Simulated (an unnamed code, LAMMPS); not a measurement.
## Amorphous SiO1.8 (101 atoms): cost and accuracy of settings

Aim: see how far forces, energy, pressure and gap of amorphous SiO1.8 (101 atoms) move when the settings change, and what each change costs. A setting counts as converged where the r.m.s. difference of forces stays under 1 % of the r.m.s. force.

Method: Kohn-Sham DFT, PBE, PAW (set soft_2), plane waves, in the unnamed code.

### 1. Starting point

The cell holds 101 atoms: 36 Si and 65 O. Cell: a = 11.593 Å, b = 11.593 Å, c = 11.593 Å, α = 90.0°, β = 90.0°, γ = 90.0°. 101 atoms (36 Si, 65 O) placed at random at 2.19 g/cm³, melted at 5000 K for 10 ps at fixed volume with the Tersoff Si-O potential (Munetoh et al., Comput. Mater. Sci. 39, 334 (2007)). Quenched from 5000 K to 300 K at 20 K/ps and fixed volume, annealed at 1900 K for 50 ps, held 5 ps, then minimised at fixed cell.

Before any run, some limits are plain. The quench rate of 20 K/ps far exceeds what a furnace or splat quench reaches, so expect more defects and frozen-in strain than in a real sample. The network of bonds at the start is that of the classical potential that made the cell, and needn't be the one that DFT or experiment would give. Only the Γ point is sampled, in a cell whose shortest periodic width is 12 Å.

### 2. How the cell was made

A classical potential supplies the starting structure, since it reaches far longer times than DFT.

This step: classical MD, Tersoff Si-O potential (Munetoh et al., Comput. Mater. Sci. 39, 334 (2007)) (LAMMPS 22 Jul 2025 - Update 4).

in.lmp reads:

```
# melt-quench of Si36O65
units metal
atom_style atomic
boundary p p p
region box block 0 11.5928 0 11.5928 0 11.5928
create_box 2 box
mass 1 28.0850   # Si
mass 2 15.9990   # O
create_atoms 1 random 36 52745 NULL overlap 1.79 maxtry 2000
create_atoms 2 random 65 52752 NULL overlap 1.79 maxtry 2000
pair_style tersoff
pair_coeff * * SiO.tersoff Si O
neigh_modify delay 0 every 1 check yes
thermo_style custom step time temp pe press density
thermo_modify norm yes
timestep 0.001
thermo 100
min_style cg
minimize 1e-4 1e-4 200 2000
reset_timestep 0
velocity all create 5000 52746 mom yes dist gaussian
fix lim all nve/limit 0.05
fix lan all langevin 5000 5000 0.1 52747 zero yes
thermo 500
run 1000 post no
unfix lim
unfix lan
thermo 1666
fix md all nvt temp 5000 5000 0.1
run 10000 post no
unfix md
thermo 23500
fix md all nvt temp 5000 300 0.1
run 235000 post no
# [... 13 lines left out ...]
thermo 2500
fix md all nvt temp 300 300 0.1
run 5000 post no
unfix md
thermo 100
min_style cg
minimize 0 1e-3 2000 20000
write_dump all custom glass.dump id type xs ys zs modify sort id
```

Started as:

```sh
> lmp -in in.lmp -log none -nocite
```

Numbers of over 12 decimals in the logs are rounded to 6 here.

The program printed:

```text
LAMMPS (22 Jul 2025 - Update 4)
Created orthogonal box = (0 0 0) to (11.5928 11.5928 11.5928)
Created 36 atoms
Created 65 atoms
   Step          Time           Temp          PotEng         Press         Density
         0   0              0             -1.7425607     -287461.6       2.1859923
        64   0.064          0             -4.2122106      11026.877      2.1859923
Minimization stats:
  Stopping criterion = energy tolerance
  Energy initial, next-to-last, final =
      -1.7425607212192  -4.21217438708586  -4.21221060971945
  Force two-norm initial, final = 91.654827 11.132146
[... 58 lines left out ...]
   Step          Time           Temp          PotEng         Press         Density
[... 3 lines left out ...]
    316300   316.3          308.61517     -6.5185686     -43905.359      2.1859923
    316400   316.4          308.61517     -6.5186645     -44274.722      2.1859923
    316500   316.5          308.61517     -6.5187072     -44252.09       2.1859923
    316592   316.592        308.61517     -6.5187317     -44266.355      2.1859923
Minimization stats:
  Stopping criterion = linesearch alpha is zero
  Energy initial, next-to-last, final =
     -6.47648376780156   -6.5187317255983   -6.5187317255983
  Force two-norm initial, final = 16.430224 0.018896103
  Iterations, force evaluations = 592 2548
```

### 3. Plane-wave single point

The first run fixes the reference, at a cutoff of 420 eV.

input.yaml reads:

```yaml
crystal:
  lattice:
    - [11.5928, 0.0, 0.0]
    - [0.0, 11.5928, 0.0]
    - [0.0, 0.0, 11.5928]
  atoms:
    - { symbol: Si, position: [0.9481, 0.22546, 0.44427] }
    - { symbol: Si, position: [0.58813, 0.30476, 0.13126] }
    - { symbol: Si, position: [0.44659, 0.65622, 0.10294] }
    - { symbol: Si, position: [0.21702, 0.76543, 0.21107] }
    - { symbol: Si, position: [0.33739, 0.21989, 0.07371] }
    - { symbol: Si, position: [0.18027, 0.34842, 0.23494] }
    - { symbol: Si, position: [0.49413, 0.23812, 0.88752] }
    - { symbol: Si, position: [0.98622, 0.33541, 0.82434] }
    - { symbol: Si, position: [0.48883, 0.83481, 0.60662] }
    - { symbol: Si, position: [0.8015, 0.9315, 0.07973] }
    - { symbol: Si, position: [0.05518, 0.55095, 0.1504] }
    - { symbol: Si, position: [0.55302, 0.79354, 0.87075] }
    - { symbol: Si, position: [0.76381, 0.1275, 0.26478] }
    - { symbol: Si, position: [0.81329, 0.19147, 0.67505] }
    - { symbol: Si, position: [0.26069, 0.89284, 0.45241] }
    - { symbol: Si, position: [0.13474, 0.68328, 0.57127] }
    - { symbol: Si, position: [0.21071, 0.15848, 0.42668] }
    - { symbol: Si, position: [0.67483, 0.7403, 0.23302] }
    - { symbol: Si, position: [0.06811, 0.90448, 0.03691] }
    - { symbol: Si, position: [0.90897, 0.57274, 0.69302] }
    - { symbol: Si, position: [0.14256, 0.11918, 0.90342] }
    - { symbol: Si, position: [0.80221, 0.78611, 0.77263] }
    - { symbol: Si, position: [0.3722, 0.04438, 0.28329] }
    - { symbol: Si, position: [0.40515, 0.60746, 0.53211] }
    - { symbol: Si, position: [0.60305, 0.95052, 0.39006] }
    - { symbol: Si, position: [0.06366, 0.88079, 0.7728] }
    - { symbol: Si, position: [0.75022, 0.59009, 0.36031] }
    - { symbol: Si, position: [0.27337, 0.4616, 0.02417] }
    - { symbol: Si, position: [0.68062, 0.04535, 0.85982] }
    - { symbol: Si, position: [0.38581, 0.35639, 0.53191] }
    - { symbol: Si, position: [0.60852, 0.36903, 0.68388] }
    - { symbol: Si, position: [0.00981, 0.48868, 0.38882] }
    - { symbol: Si, position: [0.5016, 0.48453, 0.32168] }
    - { symbol: Si, position: [0.83761, 0.41721, 0.04814] }
    - { symbol: Si, position: [0.66005, 0.63158, 0.61471] }
    - { symbol: Si, position: [0.26724, 0.34836, 0.77885] }
    - { symbol: O, position: [0.49261, 0.84146, 0.75044] }
    - { symbol: O, position: [0.12403, 0.33464, 0.77074] }
    - { symbol: O, position: [0.08441, 0.4587, 0.26119] }
    - { symbol: O, position: [0.10812, 0.67161, 0.20749] }
    - { symbol: O, position: [0.35909, 0.87255, 0.55623] }
    - { symbol: O, position: [0.15309, 0.8705, 0.14294] }
    - { symbol: O, position: [0.2746, 0.0289, 0.39041] }
    - { symbol: O, position: [0.51019, 0.37301, 0.23191] }
    - { symbol: O, position: [0.97823, 0.3655, 0.45487] }
    - { symbol: O, position: [0.06413, 0.2374, 0.90003] }
    - { symbol: O, position: [0.60934, 0.82616, 0.32362] }
    - { symbol: O, position: [0.92001, 0.51718, 0.11095] }
    - { symbol: O, position: [0.51997, 0.69073, 0.58306] }
    - { symbol: O, position: [0.27149, 0.63144, 0.58109] }
    - { symbol: O, position: [0.48562, 0.71296, 0.97004] }
    - { symbol: O, position: [0.33432, 0.11226, 0.16628] }
    - { symbol: O, position: [0.28026, 0.44095, 0.88474] }
    - { symbol: O, position: [0.91976, 0.86764, 0.76386] }
    - { symbol: O, position: [0.17913, 0.22832, 0.30676] }
    - { symbol: O, position: [0.50516, 0.02582, 0.32076] }
    - { symbol: O, position: [0.78944, 0.66315, 0.69362] }
    - { symbol: O, position: [0.69806, 0.38685, 0.07805] }
    - { symbol: O, position: [0.08966, 0.84807, 0.90898] }
    - { symbol: O, position: [0.87264, 0.19893, 0.325] }
    - { symbol: O, position: [0.64152, 0.4991, 0.34692] }
    - { symbol: O, position: [0.26908, 0.16422, 0.95767] }
    - { symbol: O, position: [0.56984, 0.3318, 0.81451] }
    - { symbol: O, position: [0.58362, 0.67967, 0.14354] }
    - { symbol: O, position: [0.92444, 0.23194, 0.74975] }
    - { symbol: O, position: [0.15096, 0.52653, 0.04996] }
    - { symbol: O, position: [0.45873, 0.59362, 0.23773] }
    - { symbol: O, position: [0.91783, 0.45361, 0.7708] }
    - { symbol: O, position: [0.31122, 0.39044, 0.64955] }
    - { symbol: O, position: [0.65296, 0.20152, 0.20914] }
    - { symbol: O, position: [0.11713, 0.01738, 0.79869] }
    - { symbol: O, position: [0.47858, 0.25726, 0.03458] }
    - { symbol: O, position: [0.73216, 0.63716, 0.49212] }
    - { symbol: O, position: [0.69371, 0.80577, 0.86111] }
    - { symbol: O, position: [0.07374, 0.1606, 0.46575] }
    - { symbol: O, position: [0.86571, 0.17076, 0.54594] }
    - { symbol: O, position: [0.36263, 0.25172, 0.82864] }
    - { symbol: O, position: [0.90906, 0.34454, 0.94887] }
    [... 17 atom lines left out ...]
    - { symbol: O, position: [0.31775, 0.24181, 0.47754] }
    - { symbol: O, position: [0.75395, 0.08324, 0.74517] }
    - { symbol: O, position: [0.26692, 0.80524, 0.33846] }
    - { symbol: O, position: [0.09188, 0.03902, 0.00725] }
    - { symbol: O, position: [0.88376, 0.54196, 0.3403] }
    - { symbol: O, position: [0.51149, 0.32537, 0.59054] }
kpoints:
  mp_grid: { grid: [1, 1, 1] }
hamiltonian:
  xc: pbe
scf:
  occupations: { method: gaussian, width: 0.025 }
output:
  forces: true
  stress: true
  populations: true
  dos:
    method: { smearing: { sigma: 0.1 } }
    de: 0.1
    projected: { site_lists: { O: [O], Si: [Si] } }
  eigenvalues: true
  write_density: true
  write_potential: true
  volumetric_format: npy
  elf: true
```

Started as:

```sh
> dft run input.yaml --threads 4 --pin off --max-ram 8192MiB --backend cpu --events-out ev --progress --plain --runs-dir out
```

The program printed:

```text
Engine: dft, aarch64-unknown-linux-gnu
Pseudopotentials: kind: paw
Pseudopotential: Si, paw, valence charge 4, recommended cutoff 420 eV (normal), Si.paw
Pseudopotential: O, paw, valence charge 6, recommended cutoff 420 eV (normal), O.paw
Functional definition: PBE
  parameter kappa = 0.804
  parameter beta = 0.066725
  exchange = pbe_x(kappa = kappa, mu = beta*pi^2/3)
  correlation = pbe_c(beta = beta)
Crystal: 101 atoms, lattice volume = 1557.991 Å³
Basis set: ecut = 420 eV, 30551 PW (Γ), exchange–correlation on 160×160×160 points (8 copies of the dense FFT grid, shifted against one another)
Bands: 368, of which v1, the nominal top of the filled ones, is band 267 counted from 1 (266 counted from 0)
Symmetry: 1 space group operations
Space group: P1 (ITA 1), of the structure as read, at distance tolerance 1.2e-4 Å
k-points: 1
Non-local potential: Si, projectors of the file, l = 0: 2, l = 1: 2, l = 2: 2
Non-local potential: O, projectors of the file, l = 0: 2, l = 1: 2, l = 2: 1
PAW form: soft (Blöchl's): semilocal exchange-correlation on the pseudo side does not see the compensation charge
PAW one-centre angular grid: Si, 110 points (default); XC on 64 Gauss nodes
PAW one-centre angular grid: O, 110 points (default); XC on 64 Gauss nodes
Initial density: superposition of atomic densities (neutral atoms: chi_scale 0, normalization atom), corrected by the library's trained network
Initial wavefunctions: pseudopotential atomic-orbital guess
Functional: x = pbe(κ = 0.804, μ = 0.219515), c = pbe(β = 0.066725)
SCF iter   1: F=—  HF=-59823.445248 eV  |F-HF|=—  |Δ(HF+E_count)|=         —  Δρ=9.74e-3  dr2=4.09e0  ethr=1.77e-3  ⟨swp⟩=6.0  Hψ=1772  notcnv=0  defer=53
preconditioner: auto → Resta (q_TF=auto, 2.282 Å⁻¹)  ε∞=3.1  [insulator: Δε(μ)=0.383 eV  Ē_g=14.820 eV  σ=0.025 eV  W_gap=1.00  n_scr=304 (ndim 8)  ℏωp=21.7 eV  f_vac=0.217  D(μ)=0.00/eV (n_scr^D=0)  ε∞_Penn≈3.1]
SCF iter   2: F=—  HF=-59822.981042 eV  |F-HF|=—  |Δ(HF+E_count)|=   4.64e-1  Δρ=6.94e-3  dr2=1.96e0  ethr=7.66e-4  ⟨swp⟩=2.0  Hψ=432  notcnv=0  defer=94
SCF iter   3: F=—  HF=-59822.876169 eV  |F-HF|=—  |Δ(HF+E_count)|=   1.05e-1  Δρ=3.54e-3  dr2=5.42e-1  ethr=3.68e-4  ⟨swp⟩=3.0  Hψ=353  notcnv=0  defer=94
SCF iter   4: F=—  HF=-59822.828418 eV  |F-HF|=—  |Δ(HF+E_count)|=   4.78e-2  Δρ=2.25e-3  dr2=2.09e-1  ethr=1.01e-4  ⟨swp⟩=2.0  Hψ=431  notcnv=0  defer=94
SCF iter   5: F=—  HF=-59822.817032 eV  |F-HF|=—  |Δ(HF+E_count)|=   1.14e-2  Δρ=1.30e-3  dr2=6.94e-2  ethr=3.91e-5  ⟨swp⟩=2.0  Hψ=289  notcnv=0  defer=94
SCF iter   6: F=—  HF=-59822.813819 eV  |F-HF|=—  |Δ(HF+E_count)|=   3.21e-3  Δρ=5.00e-4  dr2=7.78e-3  ethr=1.30e-5  ⟨swp⟩=2.0  Hψ=282  notcnv=0  defer=94
SCF iter   7: F=—  HF=-59822.814181 eV  |F-HF|=—  |Δ(HF+E_count)|=   3.61e-4  Δρ=2.60e-4  dr2=1.96e-3  ethr=1.46e-6  ⟨swp⟩=2.0  Hψ=282  notcnv=0  defer=94
SCF iter   8: F=—  HF=-59822.814587 eV  |F-HF|=—  |Δ(HF+E_count)|=   4.06e-4  Δρ=1.17e-4  dr2=5.37e-4  ethr=3.68e-7  ⟨swp⟩=2.0  Hψ=473  notcnv=0  defer=94
SCF iter   9: F=—  HF=-59822.814721 eV  |F-HF|=—  |Δ(HF+E_count)|=   1.34e-4  Δρ=5.20e-5  dr2=6.02e-5  ethr=1.01e-7  ⟨swp⟩=3.0  Hψ=535  notcnv=0  defer=94
SCF iter  10: F=—  HF=-59822.815455 eV  |F-HF|=—  |Δ(HF+E_count)|=   7.34e-4  Δρ=2.23e-5  dr2=1.15e-5  ethr=1.13e-8  ⟨swp⟩=2.0  Hψ=629  notcnv=0  defer=94
SCF iter  11: F=—  HF=-59822.815462 eV  |F-HF|=—  |Δ(HF+E_count)|=   6.61e-6  Δρ=1.21e-5  dr2=4.73e-6  ethr=2.15e-9  ⟨swp⟩=2.0  Hψ=535  notcnv=0  defer=94
SCF iter  12: F=—  HF=-59822.815463 eV  |F-HF|=—  |Δ(HF+E_count)|=   1.69e-6  Δρ=6.40e-6  dr2=1.15e-6  ethr=8.86e-10  ⟨swp⟩=3.0  Hψ=484  notcnv=0  defer=94
SCF iter  13: F=—  HF=-59822.815464 eV  |F-HF|=—  |Δ(HF+E_count)|=   2.98e-7  Δρ=3.93e-6  dr2=6.23e-7  ethr=2.15e-10  ⟨swp⟩=2.0  Hψ=459  notcnv=0  defer=94
SCF iter  14: F=—  HF=-59822.815464 eV  |F-HF|=—  |Δ(HF+E_count)|=   6.71e-8  Δρ=3.26e-6  dr2=5.52e-7  ethr=1.17e-10  ⟨swp⟩=2.0  Hψ=282  notcnv=0  defer=94
SCF iter  15: F=-59822.815464 eV  HF=-59822.815464 eV  |F-HF|=1.49e-8  |Δ(HF+E_count)|=   5.68e-9  Δρ=9.95e-7  dr2=2.50e-8  ethr=1.87e-11  ⟨swp⟩=18.0  Hψ=3276  notcnv=0
SCF 1 converged in 15 iterations: F = -59822.815464 eV  dr2 = 2.50e-8
  greatest PAW one-centre occupation: 0.892 electrons in one spin orbital (limit 2), on the O atom at site 56 (counted from 0), in its partial waves of l = 0
WARN: The input density's exchange-correlation potential varies sharply where the density is thin. Do not read a vacuum level from v_tot or v_xc, or from such a field of the output density. On a cell that repeats whose density bears no net charge and no dipole along the vacuum's axis use v_es (v_loc + v_h of the components); [...]
SCF converged after 15 iterations
Free energy (F): -59822.815464 eV
Harris-Foulkes:  -59822.815464 eV  (|F-HF|=1.49e-8)
Internal energy: -59822.815463 eV  (E = F + TS)
E sigma→0 (E₀):  -59822.815464 eV
Entropy (-TS):   -0.000000 eV (-0.000 meV/atom)
Fermi energy:    5.239326 eV
--- Per-component energies (eV) ---
  E_band       = -2933.085262
  E_kinetic    = 13136.503780
  E_local      = -41216.147893  (includes V_loc(G=0)·N_el)
  E_nonlocal   = 3969.117419
  E_hartree    = 15738.378616
  E_xc         = -6805.310673
  E_vxc        = -7835.659401  (∫ρ·V_xc dr)
  E_paw        = -28777.354486  (= ΣΔE_a)
  E_vpaw       = -2463.821716  (= ΣTr[D̂ρ^β])
  E_aug_tail   = 0.164031  (compensation charges beyond the density's cutoff)
  E_ewald      = -15868.166258
  E_smearing   = -0.000000  (= −TS)
  E_closure    = 0.000000  (closes the sum)
  Σ components = -59822.815464   (vs F -59822.815464, Δ=0.00e0)
--- Forces (eV/Å), atoms counted from 1 ---
  atom   1  Si    -0.45532648    -0.67938469     0.76047349
  atom   2  Si     2.93127339     1.38337236     2.99721098
  atom   3  Si     0.45697825     0.12674190     1.17319662
  atom   4  Si     1.11892530     0.50942923    -0.84819297
  atom   5  Si    -2.50959079    -3.15235277    -2.13727764
  atom   6  Si     1.42452351    -0.59684081     3.29100772
  atom   7  Si    -0.84649200     0.34734509    -3.52542826
  atom   8  Si     1.12548955    -2.46974015     0.08890679
  atom   9  Si    -0.86602287     1.73698407     0.02841674
  atom  10  Si     1.81773977    -1.07472305     1.39349657
  atom  11  Si     0.07177172     2.02336602    -0.93956958
  atom  12  Si    -2.10451226     0.98621026     2.47703120
  atom  13  Si    -0.36727873    -0.59478075    -0.31202489
  atom  14  Si     2.35164065     1.77401936     0.32155255
[...]
atom 100  O      0.21826557    -0.41622627     0.73415615
  atom 101  O      0.32839454    -0.32093510    -0.49263644
  max |Σ_I F_I| component: 2.07e-5 eV/Å
--- Stress (GPa, compression-positive) ---
       -1.226318      -0.988136      -2.650169
       -0.988137       1.090679       0.049597
       -2.650168       0.049595       2.486219
  P = ⅓ Tr σ = 0.7835 GPa (7.835 kbar)
--- Band table (eV) ---
  k-point 0: bands = ["-20.1775", "-19.9368", "-19.7899", "-19.4303", [... 352 levels ...], "11.4549", "11.5043", "11.5523", "11.5704", "11.6131", "11.6434", "11.7017", "11.7406", "11.7756", "11.7895", "11.8636", "11.9247"]
--- Löwdin populations: 101 sites ---
  site symbol       q [e]
     0     Si      2.2330
     1     Si      2.4541
     2     Si      2.2621
[...]
100      O      6.7919
  spilling = 0.014396 (of n_electrons = 534.000000)
```

It took 30 s on 4 threads of Arm Neoverse V1, shared host; peak memory 1.8 GiB; 1.9 min of CPU time.

The column dr2 measures how far the density is from self-consistency, as an energy; F and HF (Harris–Foulkes) agree once it is small.

The program notes that the exchange-correlation potential is rough where the density is thin.

Numbers from this run:

- free energy: -59822.8155 eV
- free energy per atom: -592.3051 eV/atom
- SCF cycles: 15
- pressure: 0.7835 GPa
- r.m.s. force component: 1.612 eV/Å
- longest force: 7.037 eV/Å
- Fermi energy: 5.239 eV
- gap (highest filled to lowest empty level): 0.1659 eV
- spilling of the projection: 0.0144

The r.m.s. force component of 1.6 eV/Å and the pressure of 0.78 GPa set the scale for the differences below.

[end of part 1 of 3]

[Logs are printed without paths, hosts, clocks, repeated set-up lines and the standing remarks that a program may print on its own settings, such as how far it seeks lower states.]

[Hosts, paths, dates, database ids (printed as entryN), source tags and the programs' standing remarks are cut or masked in the printed files.]
